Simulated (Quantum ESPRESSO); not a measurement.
**Bands by layer and vacuum level of bilayer T-PtS2**

Wanted: the bands by layer, the work function or ionisation potential, and valence spectra of bilayer T-PtS2.

Method: DFT, PBEsol, plane waves, ultrasoft GBRV pseudopotentials, scalar-relativistic, in the first sound run; inputs show where later runs differ, in Quantum ESPRESSO 7.5.

**1. Starting point**

The cell holds 6 atoms: 4 S and 2 Pt. Its edges and angles: a = 3.543 Å, b = 3.543 Å, c = 22.326 Å, α = 90.0°, β = 90.0°, γ = 120.0°. It derives from PtS2. How the cell was made: sheets cut from a layered crystal; 2 sheets. Regions: L1, 1 atom (1 S); L2, 1 atom (1 Pt); L3, 1 atom (1 S); mid, 1 atom (1 S); rest, 2 atoms (1 Pt and 1 S). Vacuum lies along c.

Structure file:

```cif
data_structure
_symmetry_space_group_name_H-M 'P 1'
_symmetry_Int_Tables_number 1
_cell_length_a 3.5432
_cell_length_b 3.5432
_cell_length_c 22.3264
_cell_angle_alpha 90.000
_cell_angle_beta 90.000
_cell_angle_gamma 120.000
_cell_volume 242.74
loop_
_atom_site_label
_atom_site_type_symbol
_atom_site_fract_x
_atom_site_fract_y
_atom_site_fract_z
_atom_site_occupancy
S1 S 0.33333 0.66667 0.66408 1
Pt2 Pt 0.00000 0.00000 0.61284 1
S3 S 0.66667 0.33333 0.56161 1
S4 S 0.33333 0.66667 0.43839 1
Pt5 Pt 0.00000 0.00000 0.38716 1
S6 S 0.66667 0.33333 0.33592 1
```

**2. Relaxation**

The cut or typed positions aren't at rest, and spectra shift with geometry, so the relaxation comes first. A dispersion term is on, which sets the spacing of the sheets.

relax.in reads:

```
&control
  calculation = 'relax'
  prefix = 'pes'
  outdir = './tmp'
  pseudo_dir = './pp'
  tprnfor = .true.
  nstep = 45
  forc_conv_thr = 0.00117
/
&system
  ibrav = 0
  nat = 6
  ntyp = 2
  ecutwfc = 40.0
  ecutrho = 200.0
  occupations = 'smearing'
  nbnd = 36
  smearing = 'fd'
  degauss = 0.00147
  vdw_corr = 'dft-d3'
  dftd3_version = 4
/
&electrons
  conv_thr = 3.6e-08
  mixing_beta = 0.3
  electron_maxstep = 120
  mixing_mode = 'local-TF'
/
&ions
/
ATOMIC_SPECIES
S 32.0600 s_pbesol_v1.4.uspp.F.UPF
Pt 195.0840 pt_pbesol_v1.4.uspp.F.UPF
CELL_PARAMETERS angstrom
 3.543200000 0.000000000 0.000000000
 -1.771600000 3.068501211 0.000000000
 0.000000000 0.000000000 22.326415200
ATOMIC_POSITIONS crystal
S 0.333333333 0.666666667 0.664075046
Pt 0.000000000 0.000000000 0.612843911
S 0.666666667 0.333333333 0.561612775
S 0.333333333 0.666666667 0.438387225
Pt 0.000000000 0.000000000 0.387156089
S 0.666666667 0.333333333 0.335924954
K_POINTS automatic
6 6 1 0 0 0
```

The run is started by

```sh
> OMP_NUM_THREADS=1 mpirun -n 4 pw.x -nk 4 -in relax.in > relax.out
```

Log:

```text
Program PWSCF v.7.5 starts

     This program is part of the open-source Quantum ESPRESSO suite
     for quantum simulation of materials; please cite
         "P. Giannozzi et al., J. Phys.:Condens. Matter 21 395502 (2009);
         "P. Giannozzi et al., J. Phys.:Condens. Matter 29 465901 (2017);
         "P. Giannozzi et al., J. Chem. Phys. 152 154105 (2020);
          URL
     in publications or presentations arising from this work. More details at

     Parallel version (MPI & OpenMP), running on       4 processor cores
     Number of MPI processes:                 4
     Threads/MPI process:                     1

     MPI processes distributed on     1 nodes
     137332 MiB available memory on the printing compute node when the environment starts

     Current dimensions of program PWSCF are:
     Max number of different atomic species (ntypx) = 10
     Max number of k-points (npk) =  40000
     Max angular momentum in pseudopotentials (lmaxx) =  4
     Message from routine setup:
     using ibrav=0 with symmetry is DISCOURAGED, use correct ibrav instead

     K-points division:     npool     =       4
     Subspace diagonalization in iterative solution of the eigenvalue problem:
     a serial algorithm will be used

     G-vector sticks info
     --------------------
     sticks:   dense  smooth     PW     G-vecs:    dense   smooth      PW
     Sum         613     499    151                77997    56047    9363

     Using Slab Decomposition

     bravais-lattice index     =            0
     lattice parameter (alat)  =       6.6957  a.u.
     unit-cell volume          =    1638.0893 (a.u.)^3
     number of atoms/cell      =            6
     number of atomic types    =            2
     number of electrons       =        56.00
     number of Kohn-Sham states=           36
     kinetic-energy cutoff     =      40.0000  Ry
     charge density cutoff     =     200.0000  Ry
     scf convergence threshold =      3.6E-08
     mixing beta               =       0.3000
     number of iterations used =            8  local-TF  mixing
     energy convergence thresh.=      1.0E-04
     force convergence thresh. =      1.2E-03
     Exchange-correlation= SLA  PW   PSX  PSC
                           (   1   4  10   8   0   0   0)
     nstep                     =           45

     celldm(1)=   6.695678  celldm(2)=   0.000000  celldm(3)=   0.000000
     celldm(4)=   0.000000  celldm(5)=   0.000000  celldm(6)=   0.000000

     crystal axes: (cart. coord. in units of alat)
               a(1) = (   1.000000   0.000000   0.000000 )
               a(2) = (  -0.500000   0.866025   0.000000 )
               a(3) = (   0.000000   0.000000   6.301201 )

     reciprocal axes: (cart. coord. in units 2 pi/alat)
               b(1) = (  1.000000  0.577350 -0.000000 )
               b(2) = (  0.000000  1.154701  0.000000 )
               b(3) = (  0.000000 -0.000000  0.158700 )

     PseudoPot. # 1 for S  read from file:
     ./pp/s_pbesol_v1.4.uspp.F.UPF
     Pseudo is Ultrasoft + core correction, Zval =  6.0
     Generated by new atomic code, or converted to UPF format
     Using radial grid of  907 points,  6 beta functions with:
                l(1) =   0
                l(2) =   0
                l(3) =   1
                l(4) =   1
                l(5) =   2
                l(6) =   2
     Q(r) pseudized with  8 coefficients,  rinner =    1.300   1.300   1.300
                                                       1.300   1.300

     PseudoPot. # 2 for Pt read from file:
     ./pp/pt_pbesol_v1.4.uspp.F.UPF
     Pseudo is Ultrasoft + core correction, Zval = 16.0
     Generated by new atomic code, or converted to UPF format
     Using radial grid of  985 points,  6 beta functions with:
                l(1) =   0
                l(2) =   0
                l(3) =   1
                l(4) =   1
                l(5) =   2
                l(6) =   2
     Q(r) pseudized with  8 coefficients,  rinner =    1.300   1.300   1.300
                                                       1.300   1.300

     atomic species   valence    mass     pseudopotential
     S                 6.00    32.06000     S ( 1.00)
     Pt               16.00   195.08400     Pt( 1.00)

     12 Sym. Ops., with inversion, found

   Cartesian axes

     site n.     atom                  positions (alat units)
         1        S      tau(   1) = (  -0.0000000   0.5773503   4.1844703  )
         2        Pt     tau(   2) = (   0.0000000   0.0000000   3.8616526  )
         3        S      tau(   3) = (   0.5000000   0.2886751   3.5388350  )
         4        S      tau(   4) = (  -0.0000000   0.5773503   2.7623660  )
         5        Pt     tau(   5) = (   0.0000000   0.0000000   2.4395483  )
         6        S      tau(   6) = (   0.5000000   0.2886751   2.1167306  )

     --------------------------------------------
     DFT-D3 Dispersion Correction (3-body terms):
     --------------------------------------------
       Reference C6 values for interpolation:

         atom   Coordination number   C6
         S          0.000           268.01
         S          0.995           261.99
         S          1.990           251.62
         Pt         0.000           782.29
         Pt         1.919           692.72
         Pt         6.667           673.75

       Values used:

         atom   Coordination number  R0_AB[au]  C6      C8
         S          3.501            3.128    251.62  12327.25
         Pt         6.329            3.168    673.75  70061.90
         S          3.622            3.128    251.62  12327.25
         S          3.622            3.128    251.62  12327.25
         Pt         6.329            3.168    673.75  70061.90
         S          3.501            3.128    251.62  12327.25

         Molecular C6 ( Ry / a.u.^6 ) =     13291.14

     number of k points=     7  Fermi-Dirac smearing, width (Ry)=  0.0015
                       cart. coord. in units 2pi/alat
        k(    1) = (   0.0000000   0.0000000   0.0000000), wk =   0.0555556
        k(    2) = (   0.0000000   0.1924501   0.0000000), wk =   0.3333333
        k(    3) = (   0.0000000   0.3849002   0.0000000), wk =   0.3333333
        k(    4) = (   0.0000000  -0.5773503   0.0000000), wk =   0.1666667
        k(    5) = (   0.1666667   0.2886751   0.0000000), wk =   0.3333333
        k(    6) = (   0.1666667   0.4811252   0.0000000), wk =   0.6666667
        k(    7) = (   0.3333333   0.5773503   0.0000000), wk =   0.1111111

     Dense  grid:    77997 G-vectors     FFT dimensions: (  32,  32, 192)

     Smooth grid:    56047 G-vectors     FFT dimensions: (  27,  27, 180)

[...]
k = 0.0000-0.5774 0.0000 (  7014 PWs)   bands (ev):

[...]
k = 0.1667 0.4811 0.0000 (  6992 PWs)   bands (ev):

[...]
k = 0.3333 0.5774 0.0000 (  6981 PWs)   bands (ev):

[...]
7.1827   8.3343   9.7523   9.7751

     the Fermi energy is     2.2102 ev

!    total energy              =    -517.44666123 Ry
[...]
smearing contrib. (-TS)   =      -0.00000000 Ry
     internal energy E=F+TS    =    -517.44666123 Ry

     The total energy is F=E-TS. E is the sum of the following terms:
     one-electron contribution =   -2709.75511296 Ry
     hartree contribution      =    1366.53078036 Ry
     xc contribution           =    -146.66175855 Ry
     ewald contribution        =     972.55753900 Ry
     DFT-D3 Dispersion         =      -0.11810908 Ry

     convergence has been achieved in  13 iterations

[...]
Forces acting on atoms (cartesian axes, Ry/au):

[...]
atom    5 type  2   force =     0.00000000    0.00000000    0.00580536
     atom    6 type  1   force =    -0.00000000   -0.00000000    0.01045128

     Total force =     0.020466     Total SCF correction =     0.000105
     Energy error            =      8.1E-04 Ry
     Gradient error          =      1.0E-02 Ry/Bohr

     number of scf cycles    =  11
     number of bfgs steps    =  10

     energy             old  =    -517.4458494522 Ry
     energy             new  =    -517.4466612275 Ry

     CASE: energy            _new < energy            _old

     new trust radius        =       0.1087690320 bohr
     new conv_thr            =       0.0000000029 Ry

ATOMIC_POSITIONS (crystal)
S                0.3333333330        0.6666666670        0.6615327579
Pt              -0.0000000000       -0.0000000000        0.6058014478
S                0.6666666670        0.3333333330        0.5509328406
S                0.3333333330        0.6666666670        0.4490671594
Pt               0.0000000000       -0.0000000000        0.3941985522
S                0.6666666670        0.3333333330        0.3384672421

     XML data file
     NEW-OLD atomic charge density approx. for the potential

[...]
per-process dynamical memory:    77.4 Mb

     Self-consistent Calculation

[...]
c_bands:  1 eigenvalues not converged
[...]
total energy              =    -517.44775582 Ry
[...]
iteration #  6     ecut=    40.00 Ry     beta= 0.30
     Davidson diagonalization with overlap
     ethr =  1.34E-07,  avg # of iterations =  2.0

[...]
total cpu time spent up to now is       93.0 secs

     total energy              =    -517.44776861 Ry
     estimated scf accuracy    <       0.00001619 Ry

     iteration #  7     ecut=    40.00 Ry     beta= 0.30
     Davidson diagonalization with overlap
     ethr =  2.89E-08,  avg # of iterations =  2.0

     negative rho (up, down):  3.381E-01 0.000E+00

     total cpu time spent up to now is       93.6 secs

     total energy              =    -517.44777040 Ry
     estimated scf accuracy    <       0.00001565 Ry

     iteration #  8     ecut=    40.00 Ry     beta= 0.30
     Davidson diagonalization with overlap
     ethr =  2.79E-08,  avg # of iterations =  1.4

     negative rho (up, down):  3.383E-01 0.000E+00

     total cpu time spent up to now is       94.2 secs

     total energy              =    -517.44777315 Ry
     estimated scf accuracy    <       0.00000187 Ry

     iteration #  9     ecut=    40.00 Ry     beta= 0.30
     Davidson diagonalization with overlap
     ethr =  3.34E-09,  avg # of iterations =  2.1

     negative rho (up, down):  3.384E-01 0.000E+00

     total cpu time spent up to now is       94.8 secs

     total energy              =    -517.44777358 Ry
     estimated scf accuracy    <       0.00000184 Ry

     iteration # 10     ecut=    40.00 Ry     beta= 0.30
     Davidson diagonalization with overlap
     ethr =  3.29E-09,  avg # of iterations =  1.0

     negative rho (up, down):  3.384E-01 0.000E+00

     total cpu time spent up to now is       95.4 secs

     total energy              =    -517.44777364 Ry
     estimated scf accuracy    <       0.00000014 Ry

     iteration # 11     ecut=    40.00 Ry     beta= 0.30
     Davidson diagonalization with overlap
     ethr =  2.53E-10,  avg # of iterations =  2.1

     negative rho (up, down):  3.385E-01 0.000E+00

     total cpu time spent up to now is       96.0 secs

     total energy              =    -517.44777366 Ry
     estimated scf accuracy    <       0.00000025 Ry

     iteration # 12     ecut=    40.00 Ry     beta= 0.30
     Davidson diagonalization with overlap
     ethr =  2.53E-10,  avg # of iterations =  1.9

     negative rho (up, down):  3.385E-01 0.000E+00

     total cpu time spent up to now is       96.6 secs

     total energy              =    -517.44777372 Ry
     estimated scf accuracy    <          5.1E-09 Ry

     iteration # 13     ecut=    40.00 Ry     beta= 0.30
     Davidson diagonalization with overlap
     ethr =  9.08E-12,  avg # of iterations =  3.7

     negative rho (up, down):  3.385E-01 0.000E+00

     total cpu time spent up to now is       97.2 secs

     End of self-consistent calculation

          k = 0.0000 0.0000 0.0000 (  6997 PWs)   bands (ev):

[...]
6.2077   6.4339   6.8327   7.1061

          k = 0.0000 0.1925 0.0000 (  7010 PWs)   bands (ev):

[...]
7.0038   7.1638   7.3289   7.8005

          k = 0.0000 0.3849 0.0000 (  6986 PWs)   bands (ev):

[...]
6.6890   6.9023   7.9144   8.3172

          k = 0.0000-0.5774 0.0000 (  7014 PWs)   bands (ev):

[...]
6.5388   6.6961   7.3476   7.9159

          k = 0.1667 0.2887 0.0000 (  6997 PWs)   bands (ev):

[...]
7.5983   7.8985   7.9468   7.9850

          k = 0.1667 0.4811 0.0000 (  6992 PWs)   bands (ev):

   -51.9258 -51.9258 -51.9149 -51.9149 -51.8301 -51.8300 -11.7852 -11.4761
   -11.2388 -11.1517  -5.2656  -5.0908  -4.5164  -4.2363  -3.7009  -3.4586
    -2.9871  -2.7858  -2.6114  -2.5343  -1.3141  -1.1848  -1.1617  -1.0219
    -0.6319  -0.2447   0.2147   0.7606   2.8325   3.2517   3.5621   3.8940
     7.1694   7.4497   8.3724   9.1637

          k = 0.3333 0.5774 0.0000 (  6981 PWs)   bands (ev):

   -51.9221 -51.9221 -51.9220 -51.9220 -51.8297 -51.8296 -11.4106 -11.4106
   -11.1549 -11.1549  -4.8550  -4.6375  -4.6375  -4.3888  -4.2815  -4.2815
    -2.6633  -2.6633  -2.5272  -2.5272  -1.9195  -1.6027  -1.5864  -1.0047
    -0.0681  -0.0681   0.3468   0.3468   2.7134   2.7134   3.6963   3.6963
     7.1155   8.3602   9.7555   9.8018

     the Fermi energy is     2.2355 ev

!    total energy              =    -517.44777375 Ry
     estimated scf accuracy    <          9.9E-10 Ry
     smearing contrib. (-TS)   =      -0.00000000 Ry
     internal energy E=F+TS    =    -517.44777375 Ry

     The total energy is F=E-TS. E is the sum of the following terms:
     one-electron contribution =   -2765.34577794 Ry
     hartree contribution      =    1394.32972252 Ry
     xc contribution           =    -146.66407682 Ry
     ewald contribution        =    1000.35189860 Ry
     DFT-D3 Dispersion         =      -0.11954010 Ry

     convergence has been achieved in  13 iterations

     negative rho (up, down):  3.385E-01 0.000E+00

     Forces acting on atoms (cartesian axes, Ry/au):

     atom    1 type  1   force =     0.00000000    0.00000000   -0.01262189
     atom    2 type  2   force =     0.00000000    0.00000000   -0.00650558
     atom    3 type  1   force =     0.00000000   -0.00000000    0.01189981
     atom    4 type  1   force =    -0.00000000   -0.00000000   -0.01189981
     atom    5 type  2   force =    -0.00000000   -0.00000000    0.00650558
     atom    6 type  1   force =    -0.00000000   -0.00000000    0.01262189

     Total force =     0.026201
```

Elapsed: 2.4 min, on 4 MPI ranks of AMD EPYC 9R45, shared host; 9.4 min of CPU time.

Relaxation path:

```
step  energy less that of the first step (eV)  largest force (eV/Å)
   1                                   0.0000                0.9265
   2                                  -0.0615                0.6978
   3                                  -0.1036                0.4510
   4                                  -0.1277                0.0960
   5                                  -0.1286                0.0960
   6                                  -0.1298                0.1166
   7                                  -0.1318                0.1382
   8                                  -0.1351                0.1628
   9                                  -0.1402                0.1921
  10                                  -0.1480                0.2270
  11                                  -0.1590                0.2687
  12                                  -0.1741                0.3245
  13                                  -0.1888                0.4674
  14                                  -0.1969                0.4441
  15                                  -0.2107                0.3322
  16                                  -0.2236                0.1109
  17                                  -0.2248                0.0155
```

The atoms that moved most (Å):

| atom | dx | dy | dz | length |
| --- | --- | --- | --- | --- |
| S4 | 0.000 | 0.000 | 0.347 | 0.347 |
| S3 | 0.000 | 0.000 | -0.347 | 0.347 |
| Pt2 | 0.000 | 0.000 | -0.303 | 0.303 |
| Pt5 | 0.000 | 0.000 | 0.303 | 0.303 |
| S1 | 0.000 | 0.000 | -0.225 | 0.225 |
| S6 | 0.000 | 0.000 | 0.225 | 0.225 |

Final coordinates:

```cif
data_structure
_symmetry_space_group_name_H-M 'P 1'
_symmetry_Int_Tables_number 1
_cell_length_a 3.5432
_cell_length_b 3.5432
_cell_length_c 22.3264
_cell_angle_alpha 90.000
_cell_angle_beta 90.000
_cell_angle_gamma 120.000
_cell_volume 242.74
loop_
_atom_site_label
_atom_site_type_symbol
_atom_site_fract_x
_atom_site_fract_y
_atom_site_fract_z
_atom_site_occupancy
S1 S 0.33333 0.66667 0.65399 1
Pt2 Pt 0.00000 0.00000 0.59928 1
S3 S 0.66667 0.33333 0.54608 1
S4 S 0.33333 0.66667 0.45392 1
Pt5 Pt 0.00000 0.00000 0.40072 1
S6 S 0.66667 0.33333 0.34601 1
```

A gap read on the k-mesh alone can miss the band edges.

Numbers from this step:

```yaml
free_energy: -7040.2863 eV
fermi_energy: 2.282 eV
gap_on_the_k_mesh: 0.9762 eV
```

The relaxation ends 37 meV an atom lower, with a largest force of 0.015 eV/Å.

(Part 1 of 5 ends here.)

[Logs are printed without paths, hosts, clocks, repeated set-up lines and the standing remarks that a program may print on its own settings, such as how far it seeks lower states.]

[Hosts, paths, dates, database ids (printed as entryN), source tags and the programs' standing remarks are cut or masked in the printed files.]

[Maps of the electrostatic potential energy from the unnamed code leave out the sawtooth potential of an applied field or a dipole correction, so their vacuum need not be flat; work functions include it.]
